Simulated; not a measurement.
# Bands by layer and vacuum level of monolayer HoBrO, part 2 of 3

Aim: the bands that angle-resolved photoemission would see on monolayer HoBrO, and the vacuum level. Spin–orbit coupling is left out of the bands unless a step names it.

DFT, LDA+U, plane-wave PAW, default files, scalar-relativistic.

So far, gap on the k-mesh (eV): step 2 (the crystal that the slab is cut from) 2.95.

In doubt: a part-filled 4f shell, where there is one, can sit in one of many states, so energies may not be the lowest and differences between runs may mislead; derivatives with an open 4f shell can jump between states, which bears on forces and vibrations.

### 4. Bands by layer (continued)

Peaks of A(k,E) at the labelled points: for each region the eleven nearest the zero at most, each over 6 % of that point's highest, and the highest may be left out; weight and spread sum the levels within three half widths or 0.3 eV, so near peaks share levels. Peaks of the spectral function, the first 40 of 99 rows:

```csv
point,weight on,E (eV),A (1/eV),weight near the peak,rms spread of levels (eV)
M,total,-4.12,7.55,4,0.11
M,total,-3.96,9.386,4,0.11
M,total,-3.86,12.47,4,0.11
M,total,-3.2,10.18,5,0.138
M,total,-2.94,14.64,5,0.126
M,total,-2.82,10.44,6,0.194
M,total,-2.46,34.36,8,0.048
M,total,-1.02,22.76,6,0.094
M,total,-0.88,13.46,12,0.16
M,total,-0.7,31.24,9,0.113
M,total,3.5,31.18,8,0.05
M,top,-5.3,5.592,1.531,0.064
M,top,-3.84,1.577,0.437,0.11
M,top,-3.2,2.533,1.299,0.136
M,top,-2.94,4.055,1.334,0.124
M,top,-2.82,3.033,2.02,0.203
M,top,-2.46,16.18,3.775,0.048
M,top,-1.02,1.525,0.389,0.107
M,top,-0.68,8.041,1.885,0.072
M,top,3.5,8.076,2.08,0.05
M,top,5,5.224,1.62,0.117
M,top,5.22,5.435,1.62,0.117
M,middle,-4.12,5.973,3.125,0.11
M,middle,-3.96,7.445,3.125,0.11
M,middle,-3.86,9.33,3.125,0.11
M,middle,-3.2,5.075,2.382,0.14
M,middle,-2.94,6.474,2.316,0.129
M,middle,-2.48,2.035,0.448,0.051
M,middle,-1.02,19.7,5.217,0.091
M,middle,-0.88,10.79,7.845,0.15
M,middle,-0.7,16.7,5.226,0.115
M,middle,3.5,14.94,3.817,0.05
M,middle,5,2.678,0.757,0.116
Γ,total,-2.98,22.19,8,0.155
Γ,total,-2.76,9.462,6,0.129
Γ,total,-2.64,8.405,3,0.108
Γ,total,-1.6,12.85,3,0.135
Γ,total,-1.32,8.516,5,0.196
Γ,total,-1.18,13.9,4,0.111
Γ,total,-1.02,8.165,3,0.078
```

The DOS has structure finer than the step of the table below, so its rows give means over 1 eV, whole bins alone (the curve runs from -24.5 to 5.10 eV). Peaks (eV: height): total -21.7: 16.8, -6.1: 28.8, -5.3: 23.2, 3.5: 27.4; Ho 4f -6.1: 28.3, -5.3: 22.8, -3.0: 9.80, 3.5: 26.7; Br 4p -2.5: 2.55, -1.8: 4.18, -1.2: 4.47, -0.6: 8.81; O 2p -3.3: 3.80, -2.7: 3.28, -1.2: 3.84, -0.6: 4.16; Ho 5d -13.2: 1.44, -3.3: 1.27, -2.7: 1.44, -1.3: 0.846.

DOS against E, zero at the valence-band maximum; means over each step; 7 of 10 lines; values in states/eV/cell:

```csv
E (eV),total,Ho 4f,Br 4p,O 2p,Ho 5d,Ho 6s,Ho 6p
-24,0,0,0,0,0,0,0
-23,1.26,0.00114,0.00451,0.00833,0.0421,0.0183,0
-22,6.03,0.00250,0.0150,0.0972,0.102,0.0366,0
-21,3.65,0.00110,0.00908,0.0868,0.0462,0.00890,0
-20,1.06,1.1e-4,0.00184,0.0155,0.00467,0.00220,0
-19,0,0,0,0,0,0,0
-18,0,0,0,0,0,0,0
-17,0,0,0,0,0,0,0
-16,0.781,0.0136,4.4e-4,4.3e-4,0.0964,0.0588,0.0679
-15,3.21,0.0325,0.00121,0.00245,0.423,0.113,0.486
-14,0.0772,1.6e-4,5.3e-5,8.5e-5,0.00708,0.00643,0.00321
-13,3.94,0.00966,0.00389,0.00189,0.466,0.126,0.0347
-12,0,0,0,0,0,0,0
-11,0,0,0,0,0,0,0
-10,0,0,0,0,0,0,0
-9,0,0,0,0,0,0,0
-8,0,0,0,0,0,0,0
-7,3.8e-4,3.7e-4,0,6.5e-6,0,0,0
-6,8.34,8.18,0.00624,0.0798,0.0205,0.00430,0.00360
-5,5.66,5.55,0.00755,0.0612,0.0137,0.00266,0.00320
-4,2.39,0.426,0.287,1.06,0.459,0.0790,0.0287
-3,10.8,5.12,1.38,2.87,1.17,0.101,0.0997
-2,5.36,0.438,2.62,1.45,0.586,0.137,0.0434
-1,8.58,0.256,4.76,2.88,0.497,0.0528,0.0428
0,2.83,0.0636,1.49,1.17,0.0604,0.00446,0.0192
1,0,0,0,0,0,0,0
2,0,0,0,0,0,0,0
3,4.49,4.38,0.0198,0.0272,0.0543,0.00299,2.4e-4
4,3.52,3.40,0.0146,0.0463,0.0312,0.0133,3.5e-4
```

Simulated valence spectra by photon energy, shown to 13 eV, since a deeper line would dwarf them at some energies; the 100 % can be that line's tail at the edge; this run's widths, added to any smearing of the DOS itself: Gaussian 0.2 eV, Lorentzian 0.1 eV. Table of intensity by binding energy, zero at the valence-band maximum; values in % of the maximum within 13 eV:

| binding energy (eV) | 21.2 eV | 60 eV | 1486.7 eV | 2984.3 eV | 5414.7 eV |
| --- | --- | --- | --- | --- | --- |
| -1.0 | 0.773 | 0.349 | 0.130 | 0.209 | 0.367 |
| -0.5 | 1.67 | 0.704 | 0.225 | 0.391 | 0.721 |
| 0.0 | 16.8 | 6.90 | 1.50 | 3.05 | 6.08 |
| 0.5 | 92.3 | 32.4 | 8.71 | 18.3 | 37.0 |
| 1.0 | 66.1 | 24.3 | 6.68 | 13.4 | 26.6 |
| 1.5 | 48.7 | 17.2 | 5.36 | 10.6 | 20.8 |
| 2.0 | 43.6 | 17.7 | 5.69 | 10.1 | 18.9 |
| 2.5 | 52.7 | 30.1 | 14.2 | 19.1 | 28.6 |
| 3.0 | 48.0 | 61.2 | 42.4 | 45.5 | 51.6 |
| 3.5 | 35.6 | 30.6 | 13.5 | 15.5 | 19.6 |
| 4.0 | 21.1 | 14.6 | 4.34 | 5.65 | 8.32 |
| 4.5 | 1.67 | 2.24 | 1.56 | 1.67 | 1.90 |
| 5.0 | 1.70 | 12.2 | 12.0 | 12.0 | 12.1 |
| 5.5 | 4.83 | 42.9 | 42.5 | 42.6 | 42.6 |
| 6.0 | 8.46 | 88.9 | 89.0 | 89.1 | 89.1 |
| 6.5 | 0.865 | 6.95 | 6.87 | 6.89 | 6.94 |
| 7.0 | 0.255 | 1.17 | 1.11 | 1.13 | 1.19 |
| 7.5 | 0.168 | 0.551 | 0.506 | 0.529 | 0.586 |
| 8.0 | 0.127 | 0.337 | 0.301 | 0.324 | 0.382 |
| 8.5 | 0.102 | 0.235 | 0.204 | 0.228 | 0.291 |
| 9.0 | 0.0850 | 0.177 | 0.151 | 0.177 | 0.246 |
| 9.5 | 0.0722 | 0.142 | 0.119 | 0.149 | 0.227 |
| 10.0 | 0.0622 | 0.119 | 0.0993 | 0.134 | 0.229 |
| 10.5 | 0.0543 | 0.105 | 0.0878 | 0.131 | 0.251 |
| 11.0 | 0.0479 | 0.0977 | 0.0837 | 0.142 | 0.306 |
| 11.5 | - | 0.0991 | 0.0896 | 0.178 | 0.429 |
| 12.0 | - | 0.118 | 0.120 | 0.285 | 0.759 |
| 12.5 | - | 0.222 | 0.276 | 0.785 | 2.25 |

Maxima picked by a test of local sharpness, so broad peaks and shoulders can be missing; peaks within 0.45 eV of a curve's cut are left out. Valence peaks, by row, the first 40 of 51 rows:

| photon energy (eV) | binding energy (eV) | height (% of the maximum within 13 eV) | main shell | its share (%) |
| --- | --- | --- | --- | --- |
| 21.2 | 6.077 | 9.624 | Ho 4f | 76.01 |
| 21.2 | 5.327 | 8.069 | Ho 4f | 70.26 |
| 21.2 | 3.277 | 48.74 | O 2p | 59.81 |
| 21.2 | 2.677 | 58.89 | O 2p | 45.05 |
| 21.2 | 1.777 | 54.38 | Br 4p | 63.28 |
| 21.2 | 1.177 | 74.5 | Br 4p | 53.11 |
| 21.2 | 0.5767 | 100 | Br 4p | 63.82 |
| 60 | 22.58 | 10.33 | Ho 5p | 85.06 |
| 60 | 21.73 | 31.67 | Ho 5p | 90.86 |
| 60 | 20.58 | 22.54 | Ho 5p | 93.89 |
| 60 | 15.23 | 10.55 | O 2s | 89.37 |
| 60 | 13.18 | 7.737 | Br 4s | 78.48 |
| 60 | 6.077 | 100 | Ho 4f | 98.42 |
| 60 | 5.327 | 77.77 | Ho 4f | 98.06 |
| 60 | 3.027 | 61.69 | Ho 4f | 64.76 |
| 60 | 1.877 | 18.47 | O 2p | 72.07 |
| 60 | 1.227 | 29.86 | O 2p | 81.38 |
| 60 | 0.5767 | 33.44 | O 2p | 80.46 |
| 1487 | 22.58 | 8.537 | Ho 5p | 93.7 |
| 1487 | 21.73 | 26.9 | Ho 5p | 97.36 |
| 1487 | 20.58 | 19.37 | Ho 5p | 99.42 |
| 1487 | 15.23 | 4.206 | O 2s | 80.48 |
| 1487 | 13.18 | 11.71 | Br 4s | 91.64 |
| 1487 | 6.077 | 100 | Ho 4f | 99.87 |
| 1487 | 5.327 | 77.5 | Ho 4f | 99.86 |
| 1487 | 3.027 | 42.96 | Ho 4f | 94.35 |
| 1487 | 1.827 | 6.6 | Br 4p | 58.98 |
| 1487 | 1.177 | 7.339 | Br 4p | 63.35 |
| 1487 | 0.6267 | 9.715 | Br 4p | 77.92 |
| 2984 | 22.58 | 29.16 | Ho 5p | 96.43 |
| 2984 | 21.73 | 93.45 | Ho 5p | 98.52 |
| 2984 | 20.58 | 67.93 | Ho 5p | 99.66 |
| 2984 | 15.23 | 7.869 | O 2s | 78.56 |
| 2984 | 13.18 | 36.78 | Br 4s | 94.17 |
| 2984 | 6.077 | 100 | Ho 4f | 99.72 |
| 2984 | 5.327 | 77.52 | Ho 4f | 99.69 |
| 2984 | 3.027 | 45.92 | Ho 4f | 88.14 |
| 2984 | 1.777 | 12.92 | Br 4p | 74.1 |
| 2984 | 1.177 | 14.42 | Br 4p | 76.34 |
| 2984 | 0.6267 | 20.56 | Br 4p | 87.19 |

The planar mean, electrostatic potential oscillates, so the rows of the table below give means over windows of 1.43 Å about each position, cut where the curve ends. Its maxima inside the range that stand out by 2 % of the span (Å: eV): 8.3: -3.19, 9.7: -5.40, 10.8: -5.40, 12.3: -3.19. Its minima: 7.7: -6.93, 9.1: -7.62, 10.3: -7.04, 11.4: -7.62, 12.8: -6.93.

From the valence-band maximum. Table of planar mean, electrostatic potential by z; means over each step:

| z (Å) | planar mean, electrostatic potential (eV) |
| --- | --- |
| 0.71 | 7.26 |
| 2.15 | 7.26 |
| 3.58 | 7.26 |
| 5.01 | 7.23 |
| 6.44 | 4.79 |
| 7.87 | -5.00 |
| 9.30 | -6.33 |
| 10.73 | -6.46 |
| 12.16 | -5.35 |
| 13.59 | 0.240 |
| 15.02 | 7.11 |
| 16.45 | 7.25 |
| 17.88 | 7.26 |
| 19.31 | 7.26 |

The intensity has structure finer than the step of the table below, so its rows give means over 1 eV, whole bins alone (the curve runs from -24.5 to 1.40 eV). Peaks (eV: height): Br K-beta valence -1.1: 100.0; Br K-beta valence, E along x -1.4: 97.3; Br K-beta valence, E along y -1.4: 97.3; Br K-beta valence, E along z -0.8: 113; Br L3-N1 -13.2: 99.9.

Shapes are the site's partial DOS without matrix elements, which overweights lines from ligand s bands. Intensity against emission energy less the core level's binding energy, zero at the valence-band maximum; means over each step; 7 of 9 lines; values in % of the unpolarised maximum:

| emission energy less the core level's binding energy (eV) | Br K-beta valence | Br K-beta valence, E along x | Br K-beta valence, E along y | Br K-beta valence, E along z | Br L3-N1 | O K | O K, E along x |
| --- | --- | --- | --- | --- | --- | --- | --- |
| -24 | 0.519 | 0.530 | 0.530 | 0.496 | 0.298 | 0.0474 | 0.0506 |
| -23 | 0.654 | 0.678 | 0.678 | 0.605 | 0.407 | 0.359 | 0.392 |
| -22 | 0.799 | 0.839 | 0.839 | 0.719 | 0.572 | 2.76 | 3.02 |
| -21 | 0.842 | 0.885 | 0.885 | 0.756 | 0.679 | 2.66 | 2.95 |
| -20 | 0.804 | 0.834 | 0.834 | 0.744 | 0.766 | 0.842 | 0.781 |
| -19 | 0.790 | 0.806 | 0.806 | 0.759 | 0.980 | 0.0710 | 0.0726 |
| -18 | 0.838 | 0.847 | 0.847 | 0.820 | 1.41 | 0.0487 | 0.0497 |
| -17 | 0.930 | 0.936 | 0.936 | 0.916 | 2.26 | 0.0459 | 0.0464 |
| -16 | 1.06 | 1.06 | 1.06 | 1.05 | 4.26 | 0.0663 | 0.0664 |
| -15 | 1.22 | 1.23 | 1.23 | 1.20 | 10.1 | 0.120 | 0.107 |
| -14 | 1.42 | 1.44 | 1.44 | 1.39 | 40.9 | 0.0717 | 0.0665 |
| -13 | 1.67 | 1.70 | 1.70 | 1.63 | 81.0 | 0.120 | 0.110 |
| -12 | 1.98 | 2.00 | 2.00 | 1.93 | 22.0 | 0.0856 | 0.0856 |
| -11 | 2.39 | 2.43 | 2.43 | 2.33 | 6.72 | 0.105 | 0.105 |
| -10 | 2.99 | 3.04 | 3.04 | 2.89 | 3.18 | 0.135 | 0.136 |
| -9 | 3.85 | 3.93 | 3.93 | 3.70 | 1.86 | 0.183 | 0.183 |
| -8 | 5.17 | 5.29 | 5.29 | 4.92 | 1.24 | 0.268 | 0.270 |
| -7 | 7.32 | 7.53 | 7.53 | 6.90 | 0.938 | 0.550 | 0.570 |
| -6 | 11.2 | 11.6 | 11.6 | 10.4 | 0.848 | 3.29 | 3.49 |
| -5 | 18.8 | 19.6 | 19.6 | 17.1 | 0.914 | 3.56 | 3.48 |
| -4 | 34.4 | 36.6 | 36.6 | 29.9 | 1.62 | 36.9 | 39.4 |
| -3 | 59.6 | 64.7 | 64.7 | 49.5 | 1.91 | 82.7 | 77.6 |
| -2 | 86.7 | 90.6 | 90.6 | 78.8 | 1.68 | 53.1 | 58.3 |
| -1 | 97.7 | 92.3 | 92.3 | 108 | 1.16 | 84.8 | 77.8 |
| 0 | 71.2 | 63.3 | 63.3 | 87.0 | 0.605 | 38.6 | 42.6 |

The spectra weight each projected shell by its atomic cross section (Dirac–Hartree–Slater) and angular factor, for unpolarised light with the analyser at 45° from the beam. Broadening, on top of any smearing of the DOS itself: a Gaussian of 0.2 eV and a Lorentzian of 0.1 eV plus 0 times the binding energy (full widths), Fermi edge at 77 K. Each atom is damped by exp[−depth/(λ cos θ)], θ = 0° from the normal, λ from the universal curve. Curves are cut 10 eV under the photon energy, above any shell that the free atom's threshold puts out of reach, or at the lower edge of the window: 11.2 eV at 21.2 eV, 24.5 eV at 60 eV, 24.5 eV at 1486.7 eV, 24.5 eV at 2984.3 eV and 24.5 eV at 5414.7 eV. Dipole terms alone, which is rough above 3 keV; no background, satellites or final-state effects.

Share of each shell in the spectrum's area (%), by photon energy:

| shell | 21.2 eV | 60 eV | 1486.7 eV | 2984.3 eV | 5414.7 eV |
| --- | --- | --- | --- | --- | --- |
| Br 4s | 0.0 | 1.3 | 3.3 | 6.5 | 9.7 |
| Br 4p | 46.0 | 3.1 | 7.5 | 10.8 | 11.2 |
| Ho 5p | 0.0 | 12.5 | 16.7 | 35.9 | 53.9 |
| Ho 5d | 10.3 | 2.0 | 1.7 | 2.4 | 2.4 |
| Ho 4f | 3.6 | 45.3 | 67.8 | 41.2 | 20.0 |
| O 2s | 0.0 | 4.3 | 2.3 | 2.5 | 2.3 |
| O 2p | 40.0 | 31.4 | 0.6 | 0.3 | 0.2 |

Regions along c: top from 11.4 to 17.0 Å, middle from 9.2 to 11.4 Å. The top region's edge passes close to a layer, so the weights are only a guide.

States with weight above 0.08 nearest the zero at X of the zone, within the window kept, -6.2 to 6.3 eV (levels that the program groups as degenerate share a row):

```
E (eV)  weight, total  weight, top  weight, middle  spin
 -2.59           2.00         0.39            1.21    up
 -2.58           2.00         0.38            1.23  down
 -2.53           2.00         0.20            1.61    up
 -2.27           2.00         0.33            1.33  down
 -1.13           2.00         0.28            1.43    up
 -1.09           2.00         0.35            1.30  down
 -0.93           2.00         0.83            0.35    up
 -0.91           2.00         0.79            0.42  down
 -0.38           2.00         0.92            0.17    up
 -0.36           2.00         0.91            0.19  down
```

The largest force component on a free atom is 0.173 eV/Å. The relaxation held a dispersion term that this run leaves out, so the two needn't agree; the term doesn't enter the levels.

The run (SCF, states at listed k-points, fields at the nuclei and DOS, LDA+U, spin-polarised, HoBrO, 6 atoms, k-mesh 8×8×1, cutoff 420 eV) took 75 s on 4 threads of Arm Neoverse V2, shared host.

(Part 2 of 3 ends here.)

[Logs are printed without paths, hosts, clocks, repeated set-up lines and the standing remarks that a program may print on its own settings, such as how far it seeks lower states.]

[Hosts, paths, dates, database ids (printed as entryN), source tags and the programs' standing remarks are cut or masked in the printed files.]

[Maps of the electrostatic potential energy from the program leave out the sawtooth potential of an applied field or a dipole correction, so their vacuum need not be flat; work functions include it.]
